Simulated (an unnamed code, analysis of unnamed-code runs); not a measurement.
# A hop of O in TaAlO4 (C2/m), charge +1, part 4 of 4

How high is the barrier when O changes place in TaAlO4 (C2/m)? The case: V_O hop (2.5 Å), charge +1, in a cell of 48 host atoms with 1 O taken out.

unnamed code; plane-wave PAW DFT, LDA; nudged elastic band between two relaxed defect structures at fixed charge in a uniform background.

So far, barrier forward (eV): step 4 (nudged elastic band, charge +1) 1.41.

### 5. Band with another choice: one image

One climbing image is the cheapest guess at the top.

This step: plane-wave PAW DFT, LDA; nudged elastic band between two relaxed defect structures at fixed charge in a uniform background.

Input file qp1_M1.try0/input.yaml:

```yaml
crystal:
  lattice:
    - [-1.95138911, 3.74990733, 6.0985647]
    - [10.10038375, 0.0, 6.1005977]
    - [12.05177286, 3.74990733, 0.00203299]
  atoms:
    - { symbol: Ta, position: [0.06324488, 0.1681888, 0.4371717] }
    - { symbol: Ta, position: [0.06700407, 0.16988674, 0.93351371] }
    - { symbol: Ta, position: [0.56883257, 0.6747528, 0.43175726] }
    - { symbol: Ta, position: [0.56322757, 0.66819636, 0.93717615] }
    - { symbol: Ta, position: [0.43853071, 0.32870103, 0.06763992] }
    - { symbol: Ta, position: [0.43763295, 0.32699029, 0.56268256] }
    - { symbol: Ta, position: [0.93501677, 0.83126753, 0.06530795] }
    - { symbol: Ta, position: [0.93288878, 0.83431966, 0.5620516] }
    - { symbol: Al, position: [0.30739187, 0.512983, 0.18789265] }
    - { symbol: Al, position: [0.3034668, 0.51545456, 0.69700852] }
    - { symbol: Al, position: [0.8131603, 0.01390109, 0.18733745] }
    - { symbol: Al, position: [0.81246177, 0.00791667, 0.69299613] }
    - { symbol: Al, position: [0.18797438, 0.98966796, 0.30884066] }
    - { symbol: Al, position: [0.18952795, 0.9882362, 0.81087648] }
    - { symbol: Al, position: [0.68935346, 0.4891168, 0.31099209] }
    - { symbol: Al, position: [0.69167699, 0.48601832, 0.81251848] }
    - { symbol: O, position: [0.28291334, 0.91915907, 0.21890724] }
    - { symbol: O, position: [0.28034356, 0.9223499, 0.72004308] }
    - { symbol: O, position: [0.78087308, 0.42182543, 0.21960543] }
    - { symbol: O, position: [0.78169318, 0.42058533, 0.71753801] }
    - { symbol: O, position: [0.21814625, 0.57740629, 0.28354936] }
    - { symbol: O, position: [0.21462349, 0.57535926, 0.78587887] }
    - { symbol: O, position: [0.72154701, 0.07956579, 0.2789942] }
    - { symbol: O, position: [0.7168197, 0.0787032, 0.78222732] }
    - { symbol: O, position: [0.40495405, 0.4603131, 0.09871161] }
    - { symbol: O, position: [0.90672442, 0.96619987, 0.09351014] }
    - { symbol: O, position: [0.90177865, 0.96347313, 0.59556722] }
    - { symbol: O, position: [0.0981478, 0.03309205, 0.40780301] }
    - { symbol: O, position: [0.09570086, 0.03662412, 0.90477978] }
    - { symbol: O, position: [0.5897237, 0.5334625, 0.4108523] }
    - { symbol: O, position: [0.59265309, 0.53856343, 0.90233646] }
    - { symbol: O, position: [0.3153203, 0.15640427, 0.19955914] }
    - { symbol: O, position: [0.30554998, 0.16772315, 0.69488923] }
    - { symbol: O, position: [0.80482344, 0.66737556, 0.19556254] }
    - { symbol: O, position: [0.80094353, 0.67079733, 0.68526059] }
    - { symbol: O, position: [0.19161878, 0.33418362, 0.30864956] }
    - { symbol: O, position: [0.20051192, 0.33354173, 0.79989662] }
    - { symbol: O, position: [0.69784711, 0.83575923, 0.30280577] }
    - { symbol: O, position: [0.69173174, 0.83404224, 0.80877354] }
    - { symbol: O, position: [0.06210644, 0.79536159, 0.44087787] }
    - { symbol: O, position: [0.05901473, 0.7969292, 0.94136911] }
    - { symbol: O, position: [0.55888472, 0.29678153, 0.44145838] }
    - { symbol: O, position: [0.55962791, 0.2978157, 0.93842115] }
    - { symbol: O, position: [0.43906048, 0.70106627, 0.06276652] }
    - { symbol: O, position: [0.43770505, 0.69129116, 0.56284246] }
    - { symbol: O, position: [0.94177101, 0.20378853, 0.05871009] }
    - { symbol: O, position: [0.93760654, 0.20249979, 0.56133606] }
total_charge: 1
basis:
  ecutwfc: 420
  xc_grid: 2
hamiltonian:
  xc: lda
kpoints:
  mp_grid: { grid: [1, 1, 1] }
magnetization:
  spin_polarized: true
  initial_magnetization: 1
  spin_locking: { lock_magnetization: hard }
scf:
  occupations: { method: fixed }
  max_iter: 60
output:
  forces: true
neb:
  images: 1
  f_tol: 0.05
  climbing: true
  initial_path: linear
  max_iterations: 30
  order_check: false
  final_atoms:
    - { symbol: Ta, position: [0.06722573, 0.1652395, 0.43891302] }
    - { symbol: Ta, position: [0.06485056, 0.1683365, 0.93569948] }
    - { symbol: Ta, position: [0.56219667, 0.67249466, 0.43836933] }
[... 2 atom lines left out ...]
    - { symbol: Ta, position: [0.43122428, 0.32487192, 0.56915511] }
[... 3 atom lines left out ...]
    - { symbol: Al, position: [0.31045885, 0.51049456, 0.6900132] }
[... 4 atom lines left out ...]
    - { symbol: Al, position: [0.69658171, 0.48418626, 0.30381531] }
[... 1 atom line left out ...]
    - { symbol: O, position: [0.28299017, 0.92082166, 0.21884169] }
[... 2 atom lines left out ...]
    - { symbol: O, position: [0.78169365, 0.42225861, 0.7174584] }
    - { symbol: O, position: [0.21846862, 0.57914764, 0.28331525] }
[... 2 atom lines left out ...]
    - { symbol: O, position: [0.71716252, 0.08054935, 0.78189675] }
[... 5 atom lines left out ...]
    - { symbol: O, position: [0.41022707, 0.46593067, 0.59031658] }
[... 2 atom lines left out ...]
    - { symbol: O, position: [0.30229632, 0.16382428, 0.69813827] }
[... 8 atom lines left out ...]
    - { symbol: O, position: [0.5623481, 0.30832091, 0.4380448] }
[... 2 atom lines left out ...]
    - { symbol: O, position: [0.44093059, 0.70272331, 0.55960571] }
[... 1 atom line left out ...]
    - { symbol: O, position: [0.9379843, 0.20423905, 0.56000589] }
```

Run with:

```sh
$ dft run input.yaml --threads 4 --pin off --max-ram 7536MiB --backend cpu --events-out ev --progress --plain --runs-dir out
```

Numbers of over 12 decimals in the logs are rounded to 6 here.

Output:

```text
[...]
NEB image 0
Crystal: 47 atoms, lattice volume = 551.255 Å³
Basis set: ecut = 420 eV, 10815 PW (Γ), exchange–correlation on 100×160×180 points (8 copies of the dense FFT grid, shifted against one another)
Bands: 204, of which v1, the nominal top of the filled ones, is band 157 counted from 1 (156 counted from 0)
Symmetry: 1 space group operations
k-points: 1
[...]
Starting moments: Σ|m| = 1 μB on 47 of 47 sites
[...]
SCF iter   1: F=—  HF=-98861.012443 eV  |F-HF|=—  |Δ(HF+E_count)|=         —  Δρ=4.04e-2 (↑3.95e-2 ↓4.04e-2)  dr2=3.80e1  dr2_m=1.30e-1  M=1.000 μB ∫|m|=1.047 μB  β_m=0.30  ethr=3.10e-3  ⟨swp⟩=5.0  Hψ=1221  notcnv=0  defer=90
[...]
SCF iter  13: F=-98847.654723 eV  HF=-98847.654723 eV  |F-HF|=5.57e-8  |Δ(HF+E_count)|=   3.27e-8  Δρ=2.10e-6 (↑2.05e-6 ↓2.10e-6)  dr2=9.00e-8  dr2_m=1.86e-10  M=1.000 μB ∫|m|=1.053 μB  ethr=3.19e-11  ⟨swp⟩=4.0  Hψ=1175  notcnv=0
SCF 1 converged in 13 iterations: F = -98847.654723 eV  dr2 = 9.00e-8
[...]
NEB image 2
[...]
SCF 2 converged in 13 iterations: F = -98847.654608 eV  dr2 = 9.00e-8
[...]
NEB end point (image 0): max|allowed force component| = 9.220e-3 eV/Å (the criterion of neb.relax_end_points is 1.000e-2)
NEB end point (image 2): max|allowed force component| = 1.983e-2 eV/Å (the criterion of neb.relax_end_points is 1.000e-2)
NEB image 1
[...]
climbing-image geometry (image 1):
  cell:  # Å, volume = 551.2550 Å³
    - [-1.95138911, 3.74990733, 6.0985647]
    - [10.10038375, 0.0, 6.1005977]
    - [12.05177286, 3.74990733, 0.00203299]
  atoms:
    - { symbol: Ta, position: [0.070154, 0.164799, 0.438633] }
    - { symbol: Ta, position: [0.068031, 0.172093, 0.933148] }
    - { symbol: Ta, position: [0.561804, 0.689833, 0.439555] }
    - { symbol: Ta, position: [0.561383, 0.673603, 0.929866] }
    - { symbol: Ta, position: [0.438552, 0.325958, 0.071117] }
    - { symbol: Ta, position: [0.438138, 0.309732, 0.561421] }
    - { symbol: Ta, position: [0.931904, 0.827469, 0.067834] }
    - { symbol: Ta, position: [0.929779, 0.834763, 0.562350] }
    - { symbol: Al, position: [0.304067, 0.520279, 0.179917] }
    - { symbol: Al, position: [0.298395, 0.515753, 0.702524] }
    - { symbol: Al, position: [0.812181, 0.008333, 0.188870] }
    - { symbol: Al, position: [0.819678, 0.004717, 0.695571] }
    - { symbol: Al, position: [0.180260, 0.994840, 0.305415] }
    - { symbol: Al, position: [0.187757, 0.991234, 0.812109] }
    - { symbol: Al, position: [0.701537, 0.483810, 0.298459] }
    - { symbol: Al, position: [0.695865, 0.479284, 0.821062] }
    - { symbol: O, position: [0.274550, 0.933322, 0.214624] }
    - { symbol: O, position: [0.280820, 0.925205, 0.719059] }
    - { symbol: O, position: [0.790273, 0.426604, 0.209707] }
    - { symbol: O, position: [0.786265, 0.421619, 0.726480] }
    - { symbol: O, position: [0.213669, 0.577946, 0.274500] }
    - { symbol: O, position: [0.209657, 0.572952, 0.791279] }
    - { symbol: O, position: [0.719115, 0.074358, 0.281923] }
    - { symbol: O, position: [0.725389, 0.066241, 0.786357] }
[...]
- { symbol: O, position: [0.444383, 0.701090, 0.061663] }
    - { symbol: O, position: [0.432680, 0.696651, 0.568341] }
    - { symbol: O, position: [0.937129, 0.201479, 0.064117] }
    - { symbol: O, position: [0.938294, 0.207153, 0.555665] }
[key lines of the parts left out:]
SCF converged after 6 iterations
Magnetization: 1.0000 μB (157.0000 up, 156.0000 down)
Free energy (F): -98846.245786 eV
Fermi energy:    10.404944 (↑ 10.404944, ↓ 6.596063) eV
```

The job ended after 1.9 min (4 threads of Arm Neoverse V2, shared host; peak memory 1.1 GiB).

The run converged with other settings, drawn as a test and not checked for convergence; the results below rest on the first set.

What was changed: one image.

Its highest image lies 1.41 eV above the start; the sound band gave 1.41 eV.

Here the change did no harm: 1.409 eV against the band's 1.408 eV.

### 6. What came out

```
barrier forward                         : 1.41 eV
barrier backward                        : 1.41 eV
end less start                          : 0.00 eV
hop length                              : 2.37 Å
band iterations, as the log counts them : 19
```

The top of the band lies 1.41 eV above the start and 1.41 eV above the end, which are alike in energy and neighbours. With an assumed prefactor of 1e13 per second it gives one hop a second along this one path at about 550 K; whether such hops link up through the crystal wasn't checked. The order of the top as a saddle was not checked for all atoms, so a bent path could be lower. No image-charge correction is applied; it largely cancels along a path if the charge stays localised alike. What this leaves open: sampling at the zone centre alone can move energies of charged and open-shell states by tenths of an eV or more in cells of this size; periodic copies of the defect are only 7.4 Å apart; LDA makes the gap too small and tends to spread out bound carriers; spin–orbit coupling, which can matter with heavy atoms, is left out.

[Logs are printed without paths, hosts, clocks, repeated set-up lines and the standing remarks that a program may print on its own settings, such as how far it seeks lower states.]

[Hosts, paths, dates, database ids (printed as entryN), source tags and the programs' standing remarks are cut or masked in the printed files.]
